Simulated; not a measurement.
**The substitutional impurity Sb_Si in SiC (F-43m) at charge 0**

One charge state (0) of a substitutional impurity in SiC (F-43m), run in a cell of 54 host atoms with 1 Si taken out and 1 Sb put in.

Method: plane-wave PAW DFT, r2SCAN; relaxation and single points of a defect supercell.

### 1. The starting structure

The cell holds 54 atoms: 26 Si, 27 C and 1 Sb. Cell: a = 9.242 Å, b = 9.242 Å, c = 9.242 Å, α = 60.0°, β = 60.0°, γ = 60.0°. It derives from SiC (space group F-43m). Nearest the centre at fractional (0.333, 0.667, 0.667): Sb35 at 0.00 Å, C30 at 1.89 Å, C34 at 1.89 Å, C36 at 1.89 Å, C18 at 1.89 Å, Si25 at 3.08 Å, Si23 at 3.08 Å, Si13 at 3.08 Å.

Coordinates:

```xyz
54
Lattice="0.0000 6.5349 6.5349 6.5349 0.0000 6.5349 6.5349 6.5349 0.0000" Properties=species:S:1:pos:R:3 pbc="T T T"
Si    0.0000    0.0000    0.0000
C     1.0891    1.0891    1.0891
Si    2.1783    2.1783    0.0000
C     3.2674    3.2674    1.0891
Si    4.3566    4.3566    0.0000
C     5.4457    5.4457    1.0891
Si    2.1783    0.0000    2.1783
C     3.2674    1.0891    3.2674
Si    4.3566    2.1783    2.1783
C     5.4457    3.2674    3.2674
Si    6.5349    4.3566    2.1783
C     7.6240    5.4457    3.2674
Si    4.3566    0.0000    4.3566
C     5.4457    1.0891    5.4457
Si    6.5349    2.1783    4.3566
C     7.6240    3.2674    5.4457
Si    8.7132    4.3566    4.3566
C     9.8023    5.4457    5.4457
Si    0.0000    2.1783    2.1783
C     1.0891    3.2674    3.2674
Si    2.1783    4.3566    2.1783
C     3.2674    5.4457    3.2674
Si    4.3566    6.5349    2.1783
C     5.4457    7.6240    3.2674
Si    2.1783    2.1783    4.3566
C     3.2674    3.2674    5.4457
Si    4.3566    4.3566    4.3566
C     5.4457    5.4457    5.4457
Si    6.5349    6.5349    4.3566
C     7.6240    7.6240    5.4457
Si    4.3566    2.1783    6.5349
C     5.4457    3.2674    7.6240
Si    6.5349    4.3566    6.5349
C     7.6240    5.4457    7.6240
Sb    8.7132    6.5349    6.5349
C     9.8023    7.6240    7.6240
Si    0.0000    4.3566    4.3566
C     1.0891    5.4457    5.4457
Si    2.1783    6.5349    4.3566
C     3.2674    7.6240    5.4457
Si    4.3566    8.7132    4.3566
C     5.4457    9.8023    5.4457
Si    2.1783    4.3566    6.5349
C     3.2674    5.4457    7.6240
Si    4.3566    6.5349    6.5349
C     5.4457    7.6240    7.6240
Si    6.5349    8.7132    6.5349
C     7.6240    9.8023    7.6240
Si    4.3566    4.3566    8.7132
C     5.4457    5.4457    9.8023
Si    6.5349    6.5349    8.7132
C     7.6240    7.6240    9.8023
Si    8.7132    8.7132    8.7132
C     9.8023    9.8023    9.8023
```

Screening for the image-charge correction: ε∞ = 7.06, ε0 = 10.43, computed on the host (DFPT, PBEsol, on the r2SCAN cell), and a cell off the functional's own equilibrium shifts the ionic part.

The cell's shortest repeat is 9.2 Å.

The total moment is held at 1 μB.

### 2. Geometry, r2SCAN

Each atom starts 0.05 Å or so off its site in a random direction: a symmetric start keeps its symmetry, and would miss off-centre moves and Jahn–Teller distortions. Forces are taken on a 2×2×2 shifted mesh. The electron count is odd, so at least one spin is unpaired; this run locks the moment at 1 μB.

Contents of q0_M1.relax/input.yaml:

```yaml
crystal:
  lattice:
    - [0.0, 2.17829624, 2.17829624]
    - [2.17829624, 0.0, 2.17829624]
    - [2.17829624, 2.17829624, 0.0]
  atoms:
    - { symbol: Si, position: [0.0, 0.0, 0.0] }
    - { symbol: C, position: [0.25, 0.25, 0.25] }
  supercell: [3, 3, 3]
  defects: [{ substitution: { at: 34, symbol: Sb } }]
basis:
  ecutwfc: 500
  xc_grid: 2
hamiltonian:
  xc: r2scan
  pseudopotentials: { kind: paw, paw: { folder: soft_1 } }
kpoints:
  mp_grid: { grid: [2, 2, 2], shift: [0.5, 0.5, 0.5] }
magnetization:
  spin_polarized: true
  initial_magnetization: 1
  spin_locking: { lock_magnetization: hard }
scf:
  occupations: { method: fixed }
  max_iter: 60
output:
  forces: true
  charged_corrections: { epsilon: 7.06, static_epsilon: 10.43 }
relax:
  f_tol: 0.02
  max_steps: 80
  random_displacement: { amplitude: 0.05, seed: 6457 }
checkpoint:
  write: "../q0_M1.relax.run"
  compress: false
  write_wavefunctions: true
  write_every: 100000
```

The run is started by

```bash
$ dft run input.yaml --threads 4 --pin off --max-ram 7536MiB --backend cpu --events-out ev --progress --plain --runs-dir out
```

Numbers of over 12 decimals in the logs are rounded to 6 here.

Log:

```text
[... repeated set-up lines and file paths are left out, and long positions are rounded to six places ...]
Warning: This run holds its total moment fixed (magnetization.spin_locking.lock_magnetization: hard) and mixes its density by anderson or broyden (scf.mixing.algorithm, typed or taken by auto). [...]
Engine: dft, x86_64-unknown-linux-gnu
Pseudopotentials: kind: paw
Pseudopotential: Si, paw, valence charge 4, recommended cutoff 500 eV (meta_gga), soft_1/Si.paw
Pseudopotential: C, paw, valence charge 4, recommended cutoff 500 eV (meta_gga), soft_1/C.paw
Pseudopotential: Sb, paw, valence charge 15, recommended cutoff 500 eV (meta_gga), soft_1/Sb.paw
Functional definition: r2SCAN
  parameter k0 = 0.174
  parameter k1 = 0.065
  parameter a1 = 4.9479
  exchange = r2scan_x(k0 = k0, k1 = k1, a1 = a1)
  correlation = r2scan_c
Crystal: 54 atoms, lattice volume = 558.142 Å³
Basis set: ecut = 500 eV, 14163 PW (Γ), exchange–correlation on 144×144×144 points (8 copies of the dense FFT grid, shifted against one another)
Bands: 168, of which v1, the nominal top of the filled ones, is band 114 counted from 1 (113 counted from 0)
Symmetry: 1 space group operations
k-points: 4 of 8 (time reversal used)
Non-local potential: Si, projectors of the file, l = 0: 2, l = 1: 2, l = 2: 1
Non-local potential: C, projectors of the file, l = 0: 2, l = 1: 2, l = 2: 1
Non-local potential: Sb, projectors of the file, l = 0: 2, l = 1: 2, l = 2: 2, l = 3: 1
PAW form: soft (Blöchl's): semilocal exchange-correlation on the pseudo side does not see the compensation charge
PAW frozen core: Si, regenerated for the run's functional (the file was generated under x = pbe(κ = 0.804, μ = 0.219515), c = pbe(β = 0.066725))
PAW frozen core: C, regenerated for the run's functional (the file was generated under x = pbe(κ = 0.804, μ = 0.219515), c = pbe(β = 0.066725))
PAW frozen core: Sb, regenerated for the run's functional (the file was generated under x = pbe(κ = 0.804, μ = 0.219515), c = pbe(β = 0.066725))
PAW one-centre angular grid: Si, 302 points (default); XC on 160 Gauss nodes
PAW one-centre angular grid: C, 302 points (default); XC on 219 of its mesh's 2255 points in the sphere
PAW one-centre angular grid: Sb, 590 points (default); XC on 160 Gauss nodes
Initial density: superposition of atomic densities (chi_scale 0.1, normalization cell)
Starting moments: Σ|m| = 1 μB on 54 of 54 sites
Initial wavefunctions: pseudopotential atomic-orbital guess
Functional: x = r2scan, c = r2scan; τ floored in thin density (d = 2e-4 eV/Å³)
SCF iter   1: F=—  HF=-29955.837301 eV  |F-HF|=—  |Δ(HF+E_count)|=         —  Δρ=7.36e-2 (↑7.23e-2 ↓7.36e-2)  dr2=1.48e2  dr2_τ=3.88e0  dr2_m=4.46e-3  M=1.000 μB ∫|m|=1.000 μB  β_m=1.20  ethr=3.10e-3  ⟨swp⟩=5.0  Hψ=4634  notcnv=0  defer=416
preconditioner: auto → Resta (q_TF=auto, 2.348 Å⁻¹)  ε∞=3.8  [insulator: Δε(μ)=0.039 eV  Ē_g=13.766 eV  n_scr=112 (ndim 8)  ℏωp=23.2 eV  f_vac=0.000  ε∞_Penn≈3.8]
spin=Collinear: Resta preconditioning applied to the charge; magnetization (m = ρ↑ − ρ↓) channel mixes plain (no charge-response kernel on spin).
SCF iter   2: F=—  HF=-29926.659080 eV  |F-HF|=—  |Δ(HF+E_count)|=    2.92e1  Δρ=4.26e-2 (↑4.24e-2 ↓4.26e-2)  dr2=4.87e1  dr2_τ=1.97e-1  dr2_m=8.19e-5  M=1.000 μB ∫|m|=1.017 μB  β_m=1.20  ethr=3.10e-3  ⟨swp⟩=3.0  Hψ=2336  notcnv=0  defer=416  κ⁻¹=1.0e0(r=1)
SCF iter   3: F=—  HF=-29917.161127 eV  |F-HF|=—  |Δ(HF+E_count)|=    9.50e0  Δρ=1.58e-2 (↑1.58e-2 ↓1.58e-2)  dr2=3.90e0  dr2_τ=1.76e-2  dr2_m=5.31e-5  M=1.000 μB ∫|m|=1.047 μB  β_m=1.20  ethr=3.10e-3  ⟨swp⟩=3.0  Hψ=2121  notcnv=0  defer=412  κ⁻¹=6.2e-2(r=2)
SCF iter   4: F=—  HF=-29917.524936 eV  |F-HF|=—  |Δ(HF+E_count)|=   3.64e-1  Δρ=1.05e-2 (↑1.05e-2 ↓1.05e-2)  dr2=1.38e0  dr2_τ=7.53e-3  dr2_m=1.40e-5  M=1.000 μB ∫|m|=1.042 μB  β_m=1.20  ethr=1.72e-3  ⟨swp⟩=3.0  Hψ=2088  notcnv=0  defer=416  κ⁻¹=3.3e-3(r=3)
SCF iter   5: F=—  HF=-29917.760338 eV  |F-HF|=—  |Δ(HF+E_count)|=   2.35e-1  Δρ=1.17e-3 (↑1.17e-3 ↓1.12e-3)  dr2=1.81e-2  dr2_τ=4.24e-4  dr2_m=4.74e-5  M=1.000 μB ∫|m|=1.034 μB  β_m=1.20  ethr=6.07e-4  ⟨swp⟩=3.0  Hψ=1886  notcnv=0  defer=416  κ⁻¹=6.5e-5(r=4)
SCF iter   6: F=—  HF=-29917.763072 eV  |F-HF|=—  |Δ(HF+E_count)|=   2.73e-3  Δρ=6.91e-4 (↑6.69e-4 ↓6.91e-4)  dr2=6.94e-3  dr2_τ=4.62e-5  dr2_m=1.11e-5  M=1.000 μB ∫|m|=1.035 μB  β_m=1.20  ethr=7.97e-6  ⟨swp⟩=2.0  Hψ=1734  notcnv=0  defer=420  κ⁻¹=2.2e-5(r=5)
SCF iter   7: F=—  HF=-29917.764073 eV  |F-HF|=—  |Δ(HF+E_count)|=   1.00e-3  Δρ=2.11e-4 (↑2.07e-4 ↓2.11e-4)  dr2=6.80e-4  dr2_τ=5.30e-6  dr2_m=2.75e-6  M=1.000 μB ∫|m|=1.036 μB  β_m=1.20  ethr=3.06e-6  ⟨swp⟩=2.0  Hψ=2268  notcnv=0  defer=420  κ⁻¹=4.0e-6(r=6)
SCF iter   8: F=—  HF=-29917.764267 eV  |F-HF|=—  |Δ(HF+E_count)|=   1.95e-4  Δρ=1.04e-4 (↑9.67e-5 ↓1.04e-4)  dr2=1.90e-4  dr2_τ=8.39e-7  dr2_m=7.88e-7  M=1.000 μB ∫|m|=1.035 μB  β_m=1.20  ethr=3.00e-7  ⟨swp⟩=2.5  Hψ=1839  notcnv=0  defer=420  κ⁻¹=1.4e-6(r=7)
SCF iter   9: F=—  HF=-29917.764294 eV  |F-HF|=—  |Δ(HF+E_count)|=   2.66e-5  Δρ=2.81e-5 (↑2.81e-5 ↓2.72e-5)  dr2=1.54e-5  dr2_τ=6.78e-8  dr2_m=2.66e-7  M=1.000 μB ∫|m|=1.035 μB  β_m=1.20  ethr=8.35e-8  ⟨swp⟩=2.0  Hψ=1866  notcnv=0  defer=420  κ⁻¹=1.2e-7(r=8)
SCF iter  10: F=—  HF=-29917.764293 eV  |F-HF|=—  |Δ(HF+E_count)|=   5.85e-7  Δρ=1.73e-5 (↑1.69e-5 ↓1.73e-5)  dr2=5.62e-6  dr2_τ=2.77e-8  dr2_m=3.58e-8  M=1.000 μB ∫|m|=1.035 μB  β_m=1.20  ethr=4.41e-9  ⟨swp⟩=4.0  Hψ=3542  notcnv=0  κ⁻¹=8.2e-8(r=8)
SCF iter  11: F=-29917.764292 eV  HF=-29917.764292 eV  |F-HF|=2.18e-7  |Δ(HF+E_count)|=   1.15e-6  Δρ=5.92e-6 (↑5.72e-6 ↓5.92e-6)  dr2=5.48e-7  dr2_τ=3.15e-9  dr2_m=8.18e-9  M=1.000 μB ∫|m|=1.035 μB  ethr=2.48e-9  ⟨swp⟩=4.0  Hψ=3418  notcnv=0
SCF 1 converged in 11 iterations: F = -29917.764292 eV  dr2 = 5.48e-7
  greatest PAW one-centre occupation: 0.996 electrons in one spin orbital (limit 2), on the Sb atom at site 34 (counted from 0), in its partial waves of l = 2
relax step   1: F+E_penalty+E_count = -29917.76429231 eV  Δ(F+E_penalty+E_count) = +0.000e0 eV  max|allowed force component| = 5.724e0 eV/Å  Δτ_max = 0.0000 Å  (11 SCF iters, dr2 threshold 1.00e-5 eV, accepted)
[... the SCF cycles and remarks between the steps are left out from here to the last step ...]
relax step   2: F+E_penalty+E_count = -29920.92805203 eV  Δ(F+E_penalty+E_count) = -3.164e0 eV  max|allowed force component| = 1.427e0 eV/Å  Δτ_max = 0.1616 Å  (8 SCF iters, dr2 threshold 1.00e-4 eV, accepted)
relax step   3: F+E_penalty+E_count = -29921.38937588 eV  Δ(F+E_penalty+E_count) = -4.613e-1 eV  max|allowed force component| = 8.603e-2 eV/Å  Δτ_max = 0.0505 Å  (6 SCF iters, dr2 threshold 1.00e-4 eV, accepted)
relax step   4: F+E_penalty+E_count = -29921.39050319 eV  Δ(F+E_penalty+E_count) = -1.127e-3 eV  max|allowed force component| = 1.434e-2 eV/Å  Δτ_max = 0.0073 Å  (7 SCF iters, dr2 threshold 4.63e-7 eV, accepted)
iter 1 solved again at ethr=9.54e-12 eV; its pass at ethr=3.10e-3 eV (dr2=2.17e-8 eV) is discarded
SCF iter   1: F=—  HF=-29921.390503 eV  |F-HF|=—  |Δ(HF+E_count)|=         —  Δρ=1.18e-6 (↑1.18e-6 ↓1.12e-6)  dr2=2.17e-8  dr2_τ=1.17e-10  dr2_m=6.05e-10  M=1.000 μB ∫|m|=1.035 μB  β_m=1.20  ethr=9.54e-12  ⟨swp⟩=1.0  Hψ=3160  notcnv=0  defer=386
SCF iter   2: F=-29921.390503 eV  HF=-29921.390503 eV  |F-HF|=6.56e-9  |Δ(HF+E_count)|=   6.85e-9  Δρ=8.37e-7 (↑8.36e-7 ↓8.37e-7)  dr2=1.21e-8  dr2_τ=5.60e-11  dr2_m=2.69e-11  M=1.000 μB ∫|m|=1.035 μB  ethr=9.54e-12  ⟨swp⟩=1.0  Hψ=3181  notcnv=0
SCF 5 converged in 2 iterations: F = -29921.390503 eV  dr2 = 1.21e-8
relax step   5: F+E_penalty+E_count = -29921.39050319 eV  Δ(F+E_penalty+E_count) = -3.110e-9 eV  max|allowed force component| = 1.434e-2 eV/Å  Δτ_max = 0.0000 Å  (2 SCF iters, accepted)
NSCF: frozen V_eff on 4 k-points
the band table was solved once a step of the walk had ended and its energy, with any forces and stress, was formed, with the checks that follow a solve (7729 applications of the Hamiltonian). They found nothing against the state; [...]
iter 1 solved again at ethr=5.32e-12 eV; its pass at ethr=3.10e-3 eV (dr2=1.21e-8 eV) is discarded
SCF iter   1: F=—  HF=-29921.390503 eV  |F-HF|=—  |Δ(HF+E_count)|=         —  Δρ=8.37e-7 (↑8.36e-7 ↓8.37e-7)  dr2=1.21e-8  dr2_τ=5.59e-11  dr2_m=2.68e-11  M=1.000 μB ∫|m|=1.035 μB  β_m=1.20  ethr=5.32e-12  ⟨swp⟩=1.0  Hψ=3760  notcnv=0
SCF iter   2: F=-29921.390503 eV  HF=-29921.390503 eV  |F-HF|=4.26e-9  |Δ(HF+E_count)|=   3.39e-9  Δρ=6.37e-7 (↑6.37e-7 ↓6.37e-7)  dr2=6.99e-9  dr2_τ=3.24e-11  dr2_m=1.67e-12  M=1.000 μB ∫|m|=1.035 μB  ethr=5.32e-12  ⟨swp⟩=2.0  Hψ=2284  notcnv=0
SCF 6 converged in 2 iterations: F = -29921.390503 eV  dr2 = 6.99e-9
NSCF: frozen V_eff on 4 k-points
the band table was solved once a step of the walk had ended and its energy, with any forces and stress, was formed, with the checks that follow a solve (4962 applications of the Hamiltonian). They found nothing against the state; [...]
SCF converged after 2 iterations
Stability not checked: this state was not tested for a lower state beside it, because the mixer in use, unlike msr1, does not test its closes by its own steps (another_mixer; see scf.mixing.algorithm and scf.lower_state_search)
Magnetization: 1.0000 μB (114.0000 up, 113.0000 down)
Absolute magnetization: 1.0391 μB (∫|ρ↑−ρ↓|, with the PAW one-centre terms)
Spin contamination: 0.0009 ħ² per cell (⟨S²⟩ above its minimum at these occupations)
Per-site moments (μB) at R_I (Å): [(0.00421234, 0.777481), (0.00158562, 0.776725), (0.00413083, 0.776725), [... 51 left out ...]
Free energy (F): -29921.390503 eV
Harris-Foulkes:  -29921.390503 eV  (|F-HF|=4.26e-9)
Internal energy: -29921.390503 eV  (E = F + TS)
E sigma→0 (E₀):  -29921.390503 eV
Fermi energy:    12.158307 (↑ 12.377371, ↓ 9.622455) eV
--- Per-component energies (eV) ---
  E_band       = 564.426644
  E_kinetic    = 3748.089316
  E_local      = -4481.702612  (includes V_loc(G=0)·N_el)
  E_nonlocal   = 1563.566529
  E_hartree    = 1721.262681
  E_xc         = -2780.714801
  E_vxc        = -3230.561034  (∫ρ·V_xc dr)
  E_paw        = -20791.943875  (= ΣΔE_a)
  E_vpaw       = -629.000224  (= ΣTr[D̂ρ^β])
  E_aug_tail   = 0.000430  (compensation charges beyond the density's cutoff)
  E_vtau       = 151.508757  (kinetic-family band-sum trace: ∫τ·v_τ [+ j·A + Jᵃ·Aᵃ] dr)
  E_ewald      = -8897.798072
  E_core_change = -2.150099  (= ΣΔE_core)
  E_smearing   = -0.000000  (= −TS)
  E_closure    = 0.000000  (closes the sum)
  Σ components = -29921.390503   (vs F -29921.390503, Δ=0.00e0)
--- Forces (eV/Å), atoms counted from 1 ---
  atom   1  Si    -0.01013175     0.00505498    -0.00183244
  atom   2  C     -0.00005596    -0.00022005     0.00226920
  [... 2 atoms left out ...]
  atom   5  Si    -0.00149854     0.00124481     0.00270027
  [... 7 atoms left out ...]
  atom  13  Si     0.00661462     0.00134768    -0.00237769
  [... 4 atoms left out ...]
  atom  18  C     -0.00459303    -0.00051279     0.00217022
  [... 4 atoms left out ...]
  atom  23  Si    -0.01229913     0.01072590    -0.01195666
  [... 6 atoms left out ...]
  atom  30  C      0.00491828     0.00057278    -0.00234571
  atom  31  Si    -0.00496246    -0.00984659     0.01091823
  [... 2 atoms left out ...]
  atom  34  C      0.00033664    -0.00412406     0.00476428
  atom  35  Sb     0.00468874     0.00394251     0.00748822
  atom  36  C      0.00659743     0.00679157     0.01142596
  [... 16 atoms left out ...]
  atom  53  Si     0.00749873    -0.01448791    -0.01063079
  [... 1 atom left out ...]
  max |Σ_I F_I| component: 7.95e-3 eV/Å
--- Band table (eV; the first three rows and the last of 8) ---
  k-point 0 ↑: bands = ["-20.1620", "-20.1620", "-20.1584", "-20.0595", [... 160 left out ...] "18.2339", "18.6622", "18.7024", "18.7026"]
  k-point 1 ↑: bands = ["-20.1620", "-20.1620", "-20.1584", "-20.0595", [... 160 left out ...] "18.3380", "18.3564", "18.5267", "18.5516"]
  [... further k-points left out ...]
--- Relaxed structure (5 steps of the walk, 5 accepted, 0 SCFs on fresh bases) ---
  F+E_penalty+E_count = -29921.39050319 eV   max|allowed force component| = 1.434e-2 eV/Å
  atoms:
    - { symbol: Si, position: [0.000372, -0.000484, 0.000977] }
    - { symbol: C, position: [0.084192, 0.082481, 0.083977] }
    [... 2 atoms left out ...]
    - { symbol: Si, position: [-0.003592, 0.004448, 0.667002] }
    [... 7 atoms left out ...]
    - { symbol: Si, position: [-0.003565, 0.665499, 0.005928] }
    [... 4 atoms left out ...]
    - { symbol: C, position: [0.062268, 0.756583, 0.758100] }
    [... 4 atoms left out ...]
    - { symbol: Si, position: [0.333436, 0.004484, 0.666811] }
    [... 6 atoms left out ...]
    - { symbol: C, position: [0.424722, 0.394138, 0.758064] }
    - { symbol: Si, position: [0.333445, 0.665293, 0.005966] }
    [... 2 atoms left out ...]
    - { symbol: C, position: [0.424703, 0.756564, 0.395651] }
    - { symbol: Sb, position: [0.333639, 0.665500, 0.667004] }
    - { symbol: C, position: [0.424263, 0.756145, 0.757670] }
    [... 16 atoms left out ...]
    - { symbol: Si, position: [0.672594, 0.665310, 0.666839] }
    [... 1 atom left out ...]
```

Run time: 5.3 min. Hardware: 4 threads of Intel Xeon Platinum 8259CL at 2.50GHz (Skylake/Cascade Lake), shared host; peak memory 3.4 GiB; 20 min of CPU time.

The steps of the relaxation:

```csv
step,energy less that of the first step (eV),largest force component (eV/Å)
1,0.0000,5.7239
2,-3.1638,1.4268
3,-3.6251,0.0860
4,-3.6262,0.0143
5,-3.6262,0.0143
```

The atoms that moved most (Å, from the sites as typed, ahead of the random displacement, the mean shift of all atoms taken out):

```csv
atom,dx,dy,dz,length
C30,-0.094,0.096,-0.094,0.164
C18,0.097,-0.094,-0.094,0.164
C34,-0.094,-0.094,0.096,0.164
C36,0.091,0.091,0.091,0.157
Si21,0.007,-0.031,0.032,0.045
Si51,-0.030,0.007,0.032,0.045
Si47,-0.030,0.032,0.006,0.044
Si5,0.032,-0.030,0.006,0.044
```

The largest force component ends at 0.0143 eV/Å, within the tolerance of 0.02 eV/Å. The energy fell by 3.63 eV, counted from the randomly displaced start.

Neighbours of Sb35 at the end:

```csv
atom,distance (Å)
C34,2.048
C30,2.048
C18,2.048
C36,2.052
Si17,3.115
Si29,3.115
Si33,3.115
Si13,3.124
Si25,3.124
Si47,3.125
Si5,3.125
Si51,3.125
Si21,3.125
Si31,3.131
Si53,3.131
Si23,3.131
```

(Part 1 of 2 ends here.)

[Logs are printed without paths, hosts, clocks, repeated set-up lines and the standing remarks that a program may print on its own settings, such as how far it seeks lower states.]

[Hosts, paths, dates, database ids (printed as entryN), source tags and the programs' standing remarks are cut or masked in the printed files.]

[A defect's name tells the site on which it was built; relaxed atoms can leave that site.]

[For some hosts the program warned that the k-mesh of the response run may be too coarse for force constants and the static dielectric constant; such warnings are not shown here.]
